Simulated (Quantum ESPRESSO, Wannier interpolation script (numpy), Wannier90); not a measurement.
# MnRh: Hall response at cheaper and tighter settings, part 2 of 2

Cheaper and tighter settings are run for MnRh. Which results move, and what do they cost?

Quantum ESPRESSO and Wannier90; PBE, plane waves, spinors with spin–orbit coupling; Wannier interpolation.

So far. Step 7 (SCF on spinors, Quantum ESPRESSO): The run ends ferromagnetic, in the typed pattern. Step 7 (SCF on spinors, Quantum ESPRESSO): Against the run before, the free energy moves by -121 meV an atom.

**9. Berry-phase sums**

Level of this step: Wannier interpolation of PBE plane-wave DFT on spinors with spin-orbit coupling, PseudoDojo norm-conserving fully relativistic potentials; rigid bands, intrinsic parts; majority spin along the axis (Wannier interpolation script (numpy)).

The same sums are made on Wannier90's model.

File berry.in:

```
seed = w
model = wannier90
reduce_mesh = true
fermi_energy = 18.39061
temperature = 300
threads = 4
electrons = 16
moments = -0.000 0.000 3.522  0.000 0.000 0.464
meshes = 25 25 25  55 55 55  85 85 85
outer_window = 10.47 64.64
frozen_window = 10.47 21.39
broadening = 0.2
plane = -0.0 -0.5 -0.5  0 1 0  0 0 1
plane_points = 61
node_window = 0.2
node_mesh = 14
```

Command:

```console
python berry.py berry.in
```

Output:

```text
Wannier interpolation of Berry-phase quantities

 bands 74, functions 36, k-points 125 (5 5 5), neighbours 6
 states in the outer window: 68 to 73; frozen: 20 to 23
 subspace: Omega_I = 24.2379 A^2 [...]; least singular value of the projections 1.69e-01; [...]; share on the trial orbitals 0.9896
 total spread 42.6261 A^2
   n      centre (A)                     spread (A^2)
   1    0.0000    0.0000    0.0000     1.7111
   2    0.0000    0.0000    0.0000     1.7601
   3    0.0000    0.0000    0.0000     1.6731
   4    0.0000    0.0000    0.0000     1.7420
   5    0.0000    0.0000    0.0000     1.6731
   6    0.0000    0.0000    0.0000     1.7420
[...]
sums are averaged over 16 operations of the point group (8 with time reversal)
 Fermi level of the model for 16 electrons at 300 K: 18.4538 eV (+63 meV from the typed one)
 model ready after 32 s

 anomalous Hall conductivity at the Fermi level (S/cm)
   mesh            T = 0: yz          zx          xy    |  T: yz          zx          xy       seconds   points summed
   25   25   25          0.0         0.0      -822.3  |         0.0         0.0      -487.9      40.1     15625
   55   55   55          0.0         0.0      -625.6  |         0.0         0.0      -629.2      40.9     15750
   85   85   85          0.0         0.0      -602.4  |         0.0         0.0      -612.4     124.5     50625
 mesh 25 25 25: spin Hall z:xy x:yz y:zx     321.8     518.5     463.4; orbital    1958.5    1857.2    1867.3; Nernst   0.000   0.000   2.773
 mesh 55 55 55: spin Hall z:xy x:yz y:zx     362.7     602.1     546.1; orbital    1922.8    1757.3    1767.9; Nernst   0.000   0.000  -0.272
 mesh 85 85 85: spin Hall z:xy x:yz y:zx     353.4     560.7     536.4; orbital    1968.7    1875.5    1841.0; Nernst   0.000   0.000   0.359
 largest part removed by the averaging on the shifted mesh 25 25 25 (noise of model and mesh): ahc 41, shc 112, ohc 80

 at the Fermi level, T = 300 K: states below 16.000, density of states 1.589 /eV a cell
 anomalous Nernst conductivity yz zx xy (A/(m K)):     0.000     0.000     0.359
 plasma energies xx yy zz (eV):    5.621    5.621    5.593
 spin moment of the model (muB):    0.000    0.000    4.110
 orbital moment about the atoms (muB):   0.0000   0.0000   0.0367
 spin Hall conductivity ((hbar/e) S/cm); rows current, columns field
   x         0.0        0.0        0.0
             0.0        0.0      560.7
             0.0     -536.4        0.0
   y         0.0        0.0     -560.7
             0.0        0.0        0.0
           536.4        0.0        0.0
   z         0.0      353.4        0.0
          -353.4        0.0        0.0
             0.0        0.0        0.0
 orbital (atom-centred) Hall conductivity ((hbar/e) S/cm); rows current, columns field
   x         0.0        0.0        0.0
             0.0        0.0     1875.5
             0.0    -1841.0        0.0
   y         0.0        0.0    -1875.5
             0.0        0.0        0.0
          1841.0        0.0        0.0
   z         0.0     1968.7        0.0
         -1968.7        0.0        0.0
             0.0        0.0        0.0
[...]
curvature map on 61 x 61 points: largest |Omega| x y z (A^2)        0.0    17621.7     7145.0

 touching points of neighbouring bands within 0.2 eV: 17 found (55 s; the search isn't exhaustive)
    k (fractional)              lower band  E-EF (eV)  Chern number
   0.3724   0.0000   0.4351       14      -0.198       -1
   0.0000   0.3724   0.4351       14      -0.198       -1
  -0.1637   0.1637   0.3720       16      -0.166 line or unresolved
   0.1637  -0.1637   0.3720       16      -0.166 line or unresolved
   0.4431   0.3786   0.0000       14      -0.078 line or unresolved
   0.3786   0.4431   0.0000       14      -0.078 line or unresolved
  -0.1637  -0.1637  -0.3720       16      -0.166 line or unresolved
  -0.1637  -0.1637   0.3720       16      -0.166 line or unresolved
   0.1637   0.1637  -0.3720       16      -0.166 line or unresolved
  -0.1637   0.1637  -0.3720       16      -0.166 line or unresolved
   0.1637  -0.1637  -0.3720       16      -0.166 line or unresolved
  -0.0303   0.5000  -0.4779       13       0.180       -1
   0.5000  -0.0303  -0.4779       13       0.180       -1
   0.3017   0.4446   0.0000       15      -0.083 line or unresolved
   0.4446   0.3017   0.0000       15      -0.083 line or unresolved
  -0.2386   0.4621   0.0000       16       0.046 line or unresolved
   0.4621  -0.2386   0.0000       16       0.046 line or unresolved

 done after 303 s
```

Wall time 5.1 min (4 threads of Intel Xeon at 2.50GHz (Skylake/Cascade Lake), shared host); peak memory 0.59 GiB; 16 min of CPU time.

The model could not be held against a path, so its sums are not taken as properties.

This step gave:

```
least singular value of the projections : 0.1695
```

**10. SCF on spinors, Quantum ESPRESSO**

The chain is run anew with the cutoff, the self-consistent mesh, the Wannier mesh and the top of the frozen window raised together, so their effects aren't told apart.

Starting order: parallel moments, majority spin along (0.00, 0.00, 1.00).

File scf.in:

```
&control
  calculation = 'scf', prefix = 'w', outdir = './tmp', pseudo_dir = './pseudo'
/
&system
  ibrav = 0, nat = 2, ntyp = 2
  ecutwfc = 96
  occupations = 'smearing', smearing = 'fd', degauss = 0.003675
  nbnd = 55
  noncolin = .true., lspinorb = .true.
  starting_magnetization(1) = 0.350, angle1(1) = 0.0000, angle2(1) = 0.0000
/
&electrons
  conv_thr = 1e-09, mixing_beta = 0.4, mixing_mode = 'plain', electron_maxstep = 100
/
CELL_PARAMETERS angstrom
 3.04400000 0.00000000 0.00000000
 0.00000000 3.04400000 0.00000000
 0.00000000 0.00000000 3.04400000
ATOMIC_SPECIES
 Mn 1.0 Mn.upf
 Rh 1.0 Rh.upf
ATOMIC_POSITIONS crystal
 Mn 0.00000000 0.00000000 0.00000000
 Rh 0.50000000 0.50000000 0.50000000
K_POINTS automatic
 9 9 9 0 0 0
```

Command:

```console
OMP_NUM_THREADS=1 mpirun -n 4 pw.x -nk 4 -in scf.in > scf.out
```

Output:

```text
[excerpt: banner, timings and solver notes left out]
[banner, memory and clock lines left out]
     bravais-lattice index     =            0
     lattice parameter (alat)  =       5.7523  a.u.
     unit-cell volume          =     190.3402 (a.u.)^3
     number of atoms/cell      =            2
     number of atomic types    =            2
     number of electrons       =        32.00
[...]
xc contribution           =     -74.52277596 Ry
     ewald contribution        =    -324.62661960 Ry
     total magnetization       =     0.00     0.00     4.09 Bohr mag/cell
     absolute magnetization    =     4.17 Bohr mag/cell
     convergence has been achieved in  13 iterations
     XML data file, charge density, pseudopotentials, collected wavefunctions
                                        0.00s GPU  (     948 calls)
                                        0.00s GPU  (     948 calls)
[key lines of the parts left out:]
!    total energy              =    -452.40304553 Ry
the Fermi energy is    18.4665 ev
```

Elapsed: 3.9 min, on 4 MPI ranks; 15 min of CPU time.

Numbers from this step:

```yaml
fermi_energy: 18.47 eV
magnetization: 0, 0, 4.09 μB
absolute_magnetization: 4.17 μB
```

The run ends ferromagnetic, in the typed pattern.

Against the run before, the free energy moves by -16 meV an atom.

**11. Wannier90**

Wannier90 is run for this member, with no localisation steps.

File w.win:

```
num_wann = 36
num_bands = 74
exclude_bands = 1-16
dis_win_max = 62.84
dis_froz_max = 22.47
dis_num_iter = 100
dis_conv_tol = 1e-7
dis_mix_ratio = 0.8
num_iter = 0
conv_tol = 1e-6
conv_window = 4
num_print_cycles = 50
guiding_centres = true
spinors = true
spn_formatted = true
write_u_matrices = true
begin projections
f=0.000000,0.000000,0.000000:s;p;d
f=0.500000,0.500000,0.500000:s;p;d
end projections
begin unit_cell_cart
ang
 3.04400000 0.00000000 0.00000000
 0.00000000 3.04400000 0.00000000
 0.00000000 0.00000000 3.04400000
end unit_cell_cart
begin atoms_frac
Mn 0.00000000 0.00000000 0.00000000
Rh 0.50000000 0.50000000 0.50000000
end atoms_frac
mp_grid = 6 6 6
begin kpoints
 0.0000000000 0.0000000000 0.0000000000
 0.0000000000 0.0000000000 0.1666666667
 0.0000000000 0.0000000000 0.3333333333
 ... (the rest of the uniform mesh)
end kpoints
```

Command:

```console
OMP_NUM_THREADS=1 mpirun -n 4 wannier90.x w > wannier90.out
```

Output:

```text
[excerpt: banners, tables of k-points and intermediate centres left out]
                                    SYSTEM
                                    ------
                              Lattice Vectors (Ang)
                    a_1     3.044000   0.000000   0.000000
                    a_2     0.000000   3.044000   0.000000
                    a_3     0.000000   0.000000   3.044000
                   Unit Cell Volume:      28.20551  (Ang^3)
                        Reciprocal-Space Vectors (Ang^-1)
                    b_1     2.064121   0.000000   0.000000
[...]
 All done: wannier90 exiting
```

Wannier90's subspace iteration was stopped at its cap, which is common practice; the check of the interpolation is the first test of the model.

Read from the output:

```
gauge-invariant spread : 25.15 Å²
diagonal spread        : 2.68e-5 Å²
off-diagonal spread    : 19.43 Å²
total spread           : 44.58 Å²
```

**12. Sums over the zone**

The same sums are made on Wannier90's model.

File berry.in:

```
seed = w
model = wannier90
reduce_mesh = true
fermi_energy = 18.46649
temperature = 300
threads = 4
electrons = 16
moments = 0.000 0.000 3.520  0.000 -0.000 0.487
meshes = 30 30 30  66 66 66  102 102 102
outer_window = 10.47 62.84
frozen_window = 10.47 22.47
broadening = 0.2
plane = -0.0 -0.5 -0.5  0 1 0  0 0 1
plane_points = 61
node_window = 0.2
node_mesh = 14
```

Command:

```console
python berry.py berry.in
```

Output:

```text
Wannier interpolation of Berry-phase quantities

 bands 74, functions 36, k-points 216 (6 6 6), neighbours 6
 states in the outer window: 66 to 73; frozen: 20 to 24
 subspace: Omega_I = 25.1471 A^2 [...]; least singular value of the projections 1.70e-01; [...]; share on the trial orbitals 0.9892
 total spread 44.5811 A^2
   n      centre (A)                     spread (A^2)
   1    0.0000    0.0000    0.0000     1.7891
   2    0.0000    0.0000    0.0000     1.8882
   3    0.0000    0.0000    0.0000     1.7567
   4    0.0000    0.0000    0.0000     1.8620
   5    0.0000    0.0000    0.0000     1.7567
   6    0.0000    0.0000    0.0000     1.8619
[...]
sums are averaged over 16 operations of the point group (8 with time reversal)
 Fermi level of the model for 16 electrons at 300 K: 18.4611 eV (-5 meV from the typed one)
 model ready after 52 s

 anomalous Hall conductivity at the Fermi level (S/cm)
   mesh            T = 0: yz          zx          xy    |  T: yz          zx          xy       seconds   points summed
   30   30   30          0.0         0.0      -673.0  |         0.0         0.0      -747.9      60.2     27000
   66   66   66          0.0         0.0      -442.9  |         0.0         0.0      -560.6      60.6     27216
  102  102  102          0.0         0.0      -602.4  |         0.0         0.0      -603.3     175.4     87480
 mesh 30 30 30: spin Hall z:xy x:yz y:zx     388.1     453.3     505.1; orbital    1924.0    1815.7    1794.7; Nernst   0.000   0.000   0.474
 mesh 66 66 66: spin Hall z:xy x:yz y:zx     330.7     541.8     539.0; orbital    1904.3    1788.5    1766.0; Nernst   0.000   0.000  -0.137
 mesh 102 102 102: spin Hall z:xy x:yz y:zx     346.5     528.3     508.8; orbital    1913.6    1793.7    1782.1; Nernst   0.000   0.000  -0.051
 largest part removed by the averaging on the shifted mesh 30 30 30 (noise of model and mesh): ahc 10, shc 70, ohc 65

 at the Fermi level, T = 300 K: states below 16.000, density of states 1.584 /eV a cell
 anomalous Nernst conductivity yz zx xy (A/(m K)):     0.000     0.000    -0.051
 plasma energies xx yy zz (eV):    5.609    5.609    5.587
 spin moment of the model (muB):    0.000    0.000    4.105
 orbital moment about the atoms (muB):   0.0000   0.0000   0.0370
 spin Hall conductivity ((hbar/e) S/cm); rows current, columns field
   x         0.0        0.0        0.0
             0.0        0.0      528.3
             0.0     -508.8        0.0
   y         0.0        0.0     -528.3
             0.0        0.0        0.0
           508.8        0.0        0.0
   z         0.0      346.5        0.0
          -346.5        0.0        0.0
             0.0        0.0        0.0
 orbital (atom-centred) Hall conductivity ((hbar/e) S/cm); rows current, columns field
   x         0.0        0.0        0.0
             0.0        0.0     1793.7
             0.0    -1782.1        0.0
   y         0.0        0.0    -1793.7
             0.0        0.0        0.0
          1782.1        0.0        0.0
   z         0.0     1913.6        0.0
         -1913.6        0.0        0.0
             0.0        0.0        0.0
[...]
curvature map on 61 x 61 points: largest |Omega| x y z (A^2)        0.0    33223.2    14020.9

 touching points of neighbouring bands within 0.2 eV: 12 found (45 s; the search isn't exhaustive)
    k (fractional)              lower band  E-EF (eV)  Chern number
  -0.1644   0.1644   0.3708       16      -0.165 line or unresolved
   0.1644  -0.1644   0.3708       16      -0.165 line or unresolved
   0.0000   0.4477   0.3850       14      -0.004       -1
   0.4477   0.0000   0.3850       14      -0.004       -1
  -0.1644  -0.1644  -0.3708       16      -0.165 line or unresolved
  -0.1644  -0.1644   0.3708       16      -0.165 line or unresolved
  -0.1644   0.1644  -0.3708       16      -0.165 line or unresolved
   0.1644  -0.1644  -0.3708       16      -0.165 line or unresolved
   0.5000  -0.0286  -0.4798       13       0.192       -1
  -0.0286   0.5000  -0.4798       13       0.192       -1
   0.4430   0.3043   0.0000       15      -0.076 line or unresolved
   0.3043   0.4430   0.0000       15      -0.076 line or unresolved

 done after 405 s
```

It took 6.8 min on 4 threads; peak memory 0.72 GiB.

The model could not be held against a path, so its sums are not taken as properties.

This step gave:

- least singular value of the projections: 0.1696

**13. What came out**

| Quantity | Value |
| --- | --- |
| comparison | none obtained |

**Reading.** Fewer than two runs gave values that stand (979.6 eV, SCF 6×6×6, Wannier 4×4×4: the model could not be checked on a path, 1115.7 eV, SCF 7×7×7, Wannier 5×5×5: the model could not be checked on a path and 1306.1 eV, SCF 9×9×9, Wannier 6×6×6: the model could not be checked on a path), so the series gives no comparison.

[Logs and program files are shortened in this print: banners, set-up blocks, solver, clock and traceback lines can be left out without a mark of their own.]

[Logs are printed without paths, hosts, clocks, repeated set-up lines and the standing remarks that a program may print on its own settings, such as how far it seeks lower states.]

[Hosts, paths, dates, database ids (printed as entryN), source tags and the programs' standing remarks are cut or masked in the printed files.]

[Where a cell is said to come from a database of computed structures, the database is the Materials Project.]

[Lattice constants of own cells that a recipe calls measured were typed without a cited source.]

[This study's Quantum ESPRESSO runs used version 7.5.]
